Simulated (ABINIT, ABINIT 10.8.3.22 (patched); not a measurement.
**A GW run on NaF (Villiaumite) in ABINIT, with inputs changed**

What do changed inputs do to GW on NaF (Villiaumite)?

Main program and level: ABINIT 10.8.3.22 (patched build); PBEsol and many-body steps on it, plane waves.

## 1. The structure

It takes space group Fm-3m (No. 225, cubic). Conventional cell: a = 4.640 Å, b = 4.640 Å, c = 4.640 Å, α = 90.00°, β = 90.00°, γ = 90.00°. Nearest to Na lie 6 F at 2.32 Å. F has 6 Na at 2.32 Å nearest. Farther neighbours and most contacts between anions are not listed.

The cell and positions come from the Crystallography Open Database and are kept as given unless a step says otherwise.

## 2. Screening, 4×4×4 mesh, 42 bands, screening to 152.4 eV

This step: ABINIT 10.8.3.22 (patched build); RPA screening on PBEsol, plane waves, norm-conserving pseudopotentials.

The RPA dielectric matrix is built and inverted for each q.

The input, run.abi:

```
acell 3*1.0 Angstrom
rprim 
  -0.000000000000 2.320000000000 2.320000000000
  2.320000000000 -0.000000000000 2.320000000000
  2.320000000000 2.320000000000 -0.000000000000
ntypat 2
znucl 11 9
natom 2
typat 1 2
xred 
  0.000000000000 0.000000000000 0.000000000000
  0.500000000000 0.500000000000 0.500000000000
pp_dirpath "pseudos"
pseudos "Na.upf, F.upf"
ecut 38
ngkpt 4 4 4
nshiftk 1
shiftk 0 0 0
kptopt 1
chksymbreak 0
istwfk *1
occopt 1
irdwfk 1
optdriver 3
nband 42
ecuteps 5.6
inclvkb 2
awtr 1
symchi 1
indata_prefix "in"
outdata_prefix "out"
tmpdata_prefix "tmp"
```

Run with:

```console
abinit run.abi > log
```

The program printed:

```text
.Version 10.8.3.22 of ABINIT. v10.8.2 released Aug 2026.

 Symmetries : space group Fm -3 m (#225); Bravais cF (face-center cubic)
[... echo of the input left out ...]
== DATASET  1 ==================================================================
-   mpi_nproc: 1, omp_nthreads: -1 (-1 if OMP is not activated)

--- !DatasetInfo
iteration_state: {dtset: 1, }
dimensions: {natom: 2, nkpt: 8, mband: 42, nsppol: 1, nspinor: 1, nspden: 1, mpw: 1917, }
cutoff_energies: {ecut:  38.0, pawecutdg:  -1.0, }
electrons: {nelect:   1.60000000E+01, charge:   0.00000000E+00, occopt:   1.00000000E+00, tsmear:   1.00000000E-02, }

 SCREENING: Calculation of the susceptibility and dielectric matrices

 Based on a program developped by R.W. Godby, V. Olevano, G. Onida, and L. Reining.
 Incorporated in ABINIT by V. Olevano, G.-M. Rignanese, and M. Torrent.
.Using double precision arithmetic ; gwpc =  8

[... cell and pseudopotentials left out ...]
--------------------------------------------------------------------------------

 ==== K-mesh for the wavefunctions ====
 Number of points in the irreducible wedge :     8
[... list of points left out ...]
 Together with 48 symmetry operations and time-reversal symmetry
 yields    64 points in the full Brillouin Zone.

 ==== Q-mesh for the screening function ====
 Number of points in the irreducible wedge :     8
[... list of points left out ...]
 Together with 48 symmetry operations and time-reversal symmetry
 yields    64 points in the full Brillouin Zone.

 setmesh: FFT mesh size selected  =    24x   24x   24
          total number of points  =        13824

 vcoul_init : cutoff-mode = AUXILIARY_FUNCTION
 q-points for optical limit:   1
     1)      0.000010    0.000020    0.000030

- screening: taking advantage of time-reversal symmetry
- Maximum band index for partially occupied states nbvw = 8
- Remaining bands to be divided among processors   nbcw = 34
- Number of bands treated by each node ~34

 Number of electrons calculated from density =   16.0000; Expected =   16.0000
 average of density, n =  0.094936
 r_s =    1.3599
 omega_plasma =   29.7215 [eV]

 calculating chi0 at frequencies [eV] :
  1    0.000000E+00    0.000000E+00
  2    0.000000E+00    2.972147E+01

--------------------------------------------------------------------------------
  q-point number  1        q = ( 0.000000, 0.000000, 0.000000) [r.l.u.]
--------------------------------------------------------------------------------
[... chi0 elements left out ...]
 For q-point:  0.000010 0.000020 0.000030
  dielectric constant =   1.8196
  dielectric constant without local fields =   1.9093

  Average fulfillment of the sum rule on Im[epsilon] for q-point    1 :     37.96  [%]
[... wings left out ...]
  q-point number  2        q = ( 0.250000, 0.000000, 0.000000) [r.l.u.]
--------------------------------------------------------------------------------
[... chi0 elements left out ...]
  Average fulfillment of the sum rule on Im[epsilon] for q-point    2 :     54.23  [%]

 [... 6 further q-points ...]
```

Run time: 9.5 s. Hardware: 1 MPI rank of Arm Neoverse V2, shared host; peak memory 0.15 GiB.

This step gave:

| Property | Result |
| --- | --- |
| ε∞ with local fields, on this mesh, along the program's q direction | 1.820 |
| the same without local fields | 1.909 |
| plasma frequency | 29.72 eV |
| plane waves in the screening matrix | 113 |

Local fields lower ε∞ by 5 %. On a Γ-centred mesh this coarse the value itself is usually too large, while a short band sum pulls it down.

## 3. Base

The self-energy is evaluated for the states that the input lists, and the levels follow from it, in one-shot runs by the linearised quasiparticle equation.

This step: G0W0 on PBEsol, plane waves, norm-conserving pseudopotentials.

run.abi, as its differences from that of step 2:

```diff
@@ -23,8 +23,15 @@
 irdwfk 1
-optdriver 3
+optdriver 4
 nband 42
+gwcalctyp 0
+ecutsigx 38
+symsigma 1
+nkptgw 1
+kptgw 
+  0.0000000000 0.0000000000 0.0000000000
+bdgw 
+  6 12
 ecuteps 5.6
-inclvkb 2
-awtr 1
-symchi 1
+irdscr 1
+ppmodel 1
 indata_prefix "in"
```

Run with:

```console
abinit run.abi > log
```

The program printed:

```text
.Version 10.8.3.22 of ABINIT. v10.8.2 released Aug 2026.

 Symmetries : space group Fm -3 m (#225); Bravais cF (face-center cubic)
[... echo of the input left out ...]
== DATASET  1 ==================================================================
-   mpi_nproc: 1, omp_nthreads: -1 (-1 if OMP is not activated)

--- !DatasetInfo
iteration_state: {dtset: 1, }
dimensions: {natom: 2, nkpt: 8, mband: 42, nsppol: 1, nspinor: 1, nspden: 1, mpw: 1917, }
cutoff_energies: {ecut:  38.0, pawecutdg:  -1.0, }
electrons: {nelect:   1.60000000E+01, charge:   0.00000000E+00, occopt:   1.00000000E+00, tsmear:   1.00000000E-02, }

 SIGMA: Calculation of the GW corrections

 Based on a program developped by R.W. Godby, V. Olevano, G. Onida, and L. Reining.
 Incorporated in ABINIT by V. Olevano, G.-M. Rignanese, and M. Torrent.
.Using double precision arithmetic ; gwpc =  8

[... cell and pseudopotentials left out ...]
--------------------------------------------------------------------------------

 ==== K-mesh for the wavefunctions ====
 Number of points in the irreducible wedge :     8
[... list of points left out ...]
 Together with 48 symmetry operations and time-reversal symmetry
 yields    64 points in the full Brillouin Zone.

 ==== Q-mesh for screening function ====
 Number of points in the irreducible wedge :     8
[... list of points left out ...]
 Together with 48 symmetry operations and time-reversal symmetry
 yields    64 points in the full Brillouin Zone.

 vcoul_init : cutoff-mode = AUXILIARY_FUNCTION
 q-points for optical limit:   1
     1)      0.000010    0.000020    0.000030
 setmesh: FFT mesh size selected  =    36x   36x   36
          total number of points  =        46656

 Number of electrons calculated from density =   16.0000; Expected =   16.0000
 average of density, n =  0.094936
 r_s =    1.3599
 omega_plasma =   29.7215 [eV]

 === KS Band Gaps ===
  >>>> For spin  1
   Minimum direct gap =   6.1803 [eV], located at k-point      :   0.0000  0.0000  0.0000
   Fundamental gap    =   6.1803 [eV], Top of valence bands at :   0.0000  0.0000  0.0000
                                       Bottom of conduction at :   0.0000  0.0000  0.0000
 SIGMA fundamental parameters:
 PLASMON POLE MODEL  1
 number of plane-waves for SigmaX                 1917
 number of plane-waves for SigmaC and W            113
 number of plane-waves for wavefunctions          1917
 number of bands                                    42
 number of independent spin polarizations            1
 number of spinorial components                      1
 number of k-points in IBZ                           8
 number of q-points in IBZ                           8
 number of symmetry operations                      48
 number of k-points in BZ                           64
 number of q-points in BZ                           64
 number of frequencies for dSigma/dE                 9
 frequency step for dSigma/dE [eV]                0.25
 number of omega for Sigma on real axis              0
 max omega for Sigma on real axis  [eV]           0.00
 zcut for avoiding poles [eV]                     0.10

 EPSILON^-1 parameters (SCR file):
 dimension of the eps^-1 matrix on file            113
 dimension of the eps^-1 matrix used               113
 number of plane-waves for wavefunctions          1917
 number of bands                                    42
 number of q-points in IBZ                           8
 number of frequencies                               2
 number of real frequencies                          1
 number of imag frequencies                          1

 matrix elements of self-energy operator (all in [eV])

 Perturbative Calculation

--- !SelfEnergy_ee
iteration_state: {dtset: 1, }
kpoint     : [   0.000,    0.000,    0.000, ]
spin       : 1
KS_gap     :    6.180
QP_gap     :   10.439
Delta_QP_KS:    4.259
data: !SigmaeeData |
     Band     E0 <VxcDFT>   SigX SigC(E0)      Z dSigC/dE  Sig(E)    E-E0       E
        6  -1.485 -22.214 -30.057   4.710   0.823  -0.216 -24.791  -2.577  -4.062
        7  -1.485 -22.214 -30.057   4.710   0.823  -0.216 -24.791  -2.577  -4.062
        8  -1.485 -22.214 -30.057   4.710   0.823  -0.216 -24.791  -2.577  -4.062
        9   4.696  -9.609  -5.258  -2.491   0.904  -0.106  -7.927   1.682   6.377
       10  17.416  -7.362  -2.141  -2.970   0.908  -0.101  -5.318   2.044  19.460
       11  17.416  -7.362  -2.141  -2.970   0.908  -0.101  -5.318   2.044  19.460
       12  17.416  -7.362  -2.141  -2.970   0.908  -0.101  -5.318   2.044  19.460

== END DATASET(S) ==============================================================
================================================================================

 -outvars: echo values of variables after computation  --------
           etotal      0.0000000000E+00
            nband          42
             nkpt           8
          spgroup         225
 [... the other variables as echoed above ...]

 Calculation completed.
```

The job ended after 3.1 s (1 MPI rank; peak memory 0.16 GiB).

This step gave:

| Item | Value |
| --- | --- |
| G0W0 gap on the points computed | 10.44 eV |
| starting gap on the mesh | 6.181 eV |
| k of the valence top | 0, 0, 0 |
| k of the conduction bottom | 0, 0, 0 |
| Z at the valence top | 0.823 |
| Z at the conduction bottom | 0.904 |
| least direct G0W0 gap on the computed points | 10.44 eV |

The gap on the mesh goes from 6.18 eV to 10.44 eV, a correction of +4.26 eV.

## 4. Coulomb singularity

run.abi, as its differences from that of step 3:

```diff
@@ -36,2 +36,3 @@
 ppmodel 1
+gw_icutcoul 0
 indata_prefix "in"
```

Run with:

```console
abinit run.abi > log
```

The program printed:

```text
.Version 10.8.3.22 of ABINIT. v10.8.2 released Aug 2026.

 Symmetries : space group Fm -3 m (#225); Bravais cF (face-center cubic)
[... echo of the input left out ...]
== DATASET  1 ==================================================================
-   mpi_nproc: 1, omp_nthreads: -1 (-1 if OMP is not activated)

--- !DatasetInfo
iteration_state: {dtset: 1, }
dimensions: {natom: 2, nkpt: 8, mband: 42, nsppol: 1, nspinor: 1, nspden: 1, mpw: 1917, }
cutoff_energies: {ecut:  38.0, pawecutdg:  -1.0, }
electrons: {nelect:   1.60000000E+01, charge:   0.00000000E+00, occopt:   1.00000000E+00, tsmear:   1.00000000E-02, }

 SIGMA: Calculation of the GW corrections

 Based on a program developped by R.W. Godby, V. Olevano, G. Onida, and L. Reining.
 Incorporated in ABINIT by V. Olevano, G.-M. Rignanese, and M. Torrent.
.Using double precision arithmetic ; gwpc =  8

[... cell and pseudopotentials left out ...]
--------------------------------------------------------------------------------

 ==== K-mesh for the wavefunctions ====
 Number of points in the irreducible wedge :     8
[... list of points left out ...]
 Together with 48 symmetry operations and time-reversal symmetry
 yields    64 points in the full Brillouin Zone.

 ==== Q-mesh for screening function ====
 Number of points in the irreducible wedge :     8
[... list of points left out ...]
 Together with 48 symmetry operations and time-reversal symmetry
 yields    64 points in the full Brillouin Zone.

 === Spherical cutoff ===

  Cutoff radius .........    13.7065 [Bohr]
  Volume of the sphere ..   10786.25 [Bohr^3]
 q-points for optical limit:   1
     1)      0.000010    0.000020    0.000030
 setmesh: FFT mesh size selected  =    36x   36x   36
          total number of points  =        46656

[...]
number of q-points in BZ                           64
 number of frequencies for dSigma/dE                 9
 frequency step for dSigma/dE [eV]                0.25
 number of omega for Sigma on real axis              0
 max omega for Sigma on real axis  [eV]           0.00
 zcut for avoiding poles [eV]                     0.10

 EPSILON^-1 parameters (SCR file):
 dimension of the eps^-1 matrix on file            113
 dimension of the eps^-1 matrix used               113
 number of plane-waves for wavefunctions          1917
 number of bands                                    42
 number of q-points in IBZ                           8
 number of frequencies                               2
 number of real frequencies                          1
 number of imag frequencies                          1

 matrix elements of self-energy operator (all in [eV])

 Perturbative Calculation

--- !SelfEnergy_ee
iteration_state: {dtset: 1, }
kpoint     : [   0.000,    0.000,    0.000, ]
spin       : 1
KS_gap     :    6.180
QP_gap     :   10.735
Delta_QP_KS:    4.555
data: !SigmaeeData |
     Band     E0 <VxcDFT>   SigX SigC(E0)      Z dSigC/dE  Sig(E)    E-E0       E
        6  -1.485 -22.214 -30.172   4.352   0.836  -0.197 -25.227  -3.014  -4.498
        7  -1.485 -22.214 -30.172   4.352   0.836  -0.197 -25.227  -3.014  -4.498
        8  -1.485 -22.214 -30.172   4.352   0.836  -0.197 -25.227  -3.014  -4.498
        9   4.696  -9.609  -5.297  -2.607   0.904  -0.106  -8.067   1.541   6.237
       10  17.416  -7.362  -2.147  -3.055   0.908  -0.101  -5.400   1.961  19.378
       11  17.416  -7.362  -2.147  -3.055   0.908  -0.101  -5.400   1.961  19.378
       12  17.416  -7.362  -2.147  -3.055   0.908  -0.101  -5.400   1.961  19.378

== END DATASET(S) ==============================================================
================================================================================

 -outvars: echo values of variables after computation  --------
           etotal      0.0000000000E+00
            nband          42
             nkpt           8
          spgroup         225
 [... the other variables as echoed above ...]

 Calculation completed.
```

Run time: 2.9 s. Hardware: 1 MPI rank; peak memory 0.15 GiB.

This step gave:

```yaml
g0w0_gap_on_the_points_computed: 10.73 eV
starting_gap_on_the_mesh: 6.181 eV
k_of_the_valence_top: 0, 0, 0
k_of_the_conduction_bottom: 0, 0, 0
z_at_the_valence_top: 0.836
z_at_the_conduction_bottom: 0.904
least_direct_g0w0_gap_on_the_computed_points: 10.73 eV
```

Against G0W0 in ABINIT (4×4×4 mesh, 42 bands, screening to 152.4 eV, Godby-Needs plasmon pole), the gap moves by +0.296 eV.

## 5. Side by side

Times are wall times on 1 MPI rank of Arm Neoverse V2, shared host, good to a factor of about two. A run's time includes the screening step that it read.

```tsv
run	mesh	bands	screening cutoff (eV)	DFT gap (eV)	gap on the mesh (eV)	direct (eV)	ε∞ used	time
base	4×4×4	42	152.4	6.181	10.439	10.439	1.82	13 s
Coulomb singularity	4×4×4	42	152.4	6.181	10.735	10.735	1.82	12 s
```

## 6. Summary of results

```yaml
base: 10.439 eV
coulomb_singularity: 10.735 eV
known_limits: not at the basis limit; coarse k mesh
```

In words: Coulomb singularity: +0.296 eV against base (keys changed: gw_icutcoul). Bands and cutoff are finite, so the gap is not at the basis limit. The miss can reach some tenths of an eV and take either sign; the mesh is an error of its own. In the G0W0 runs levels were corrected at 1 k point alone, so a gap called «on the mesh» is the least over those, and an edge elsewhere would be missed. The 4×4×4 mesh is coarse for this cell, which bears on the long-range parts of exchange and screening.

[Paths, hosts, dates, memory and timing lines, banners, echoed tables and standing remarks are left out of the program output.]

[Logs are printed without paths, hosts, clocks, repeated set-up lines and the standing remarks that a program may print on its own settings, such as how far it seeks lower states.]

[Runs of the session that timed out or met a known fault of the program may be left out.]

[Hosts, paths, dates, database ids (printed as entryN), source tags and the programs' standing remarks are cut or masked in the printed files.]

[G0W0 gaps are taken among the corrected bands and points alone; a level outside them can change the order at an edge.]

[Where the unnamed code stands beside ABINIT at settings called matched, ABINIT's density can come from a denser mesh and the files from another edition; pairs whose starting gaps differed by over 0.03 eV were left out, so agreement reads better than it is.]
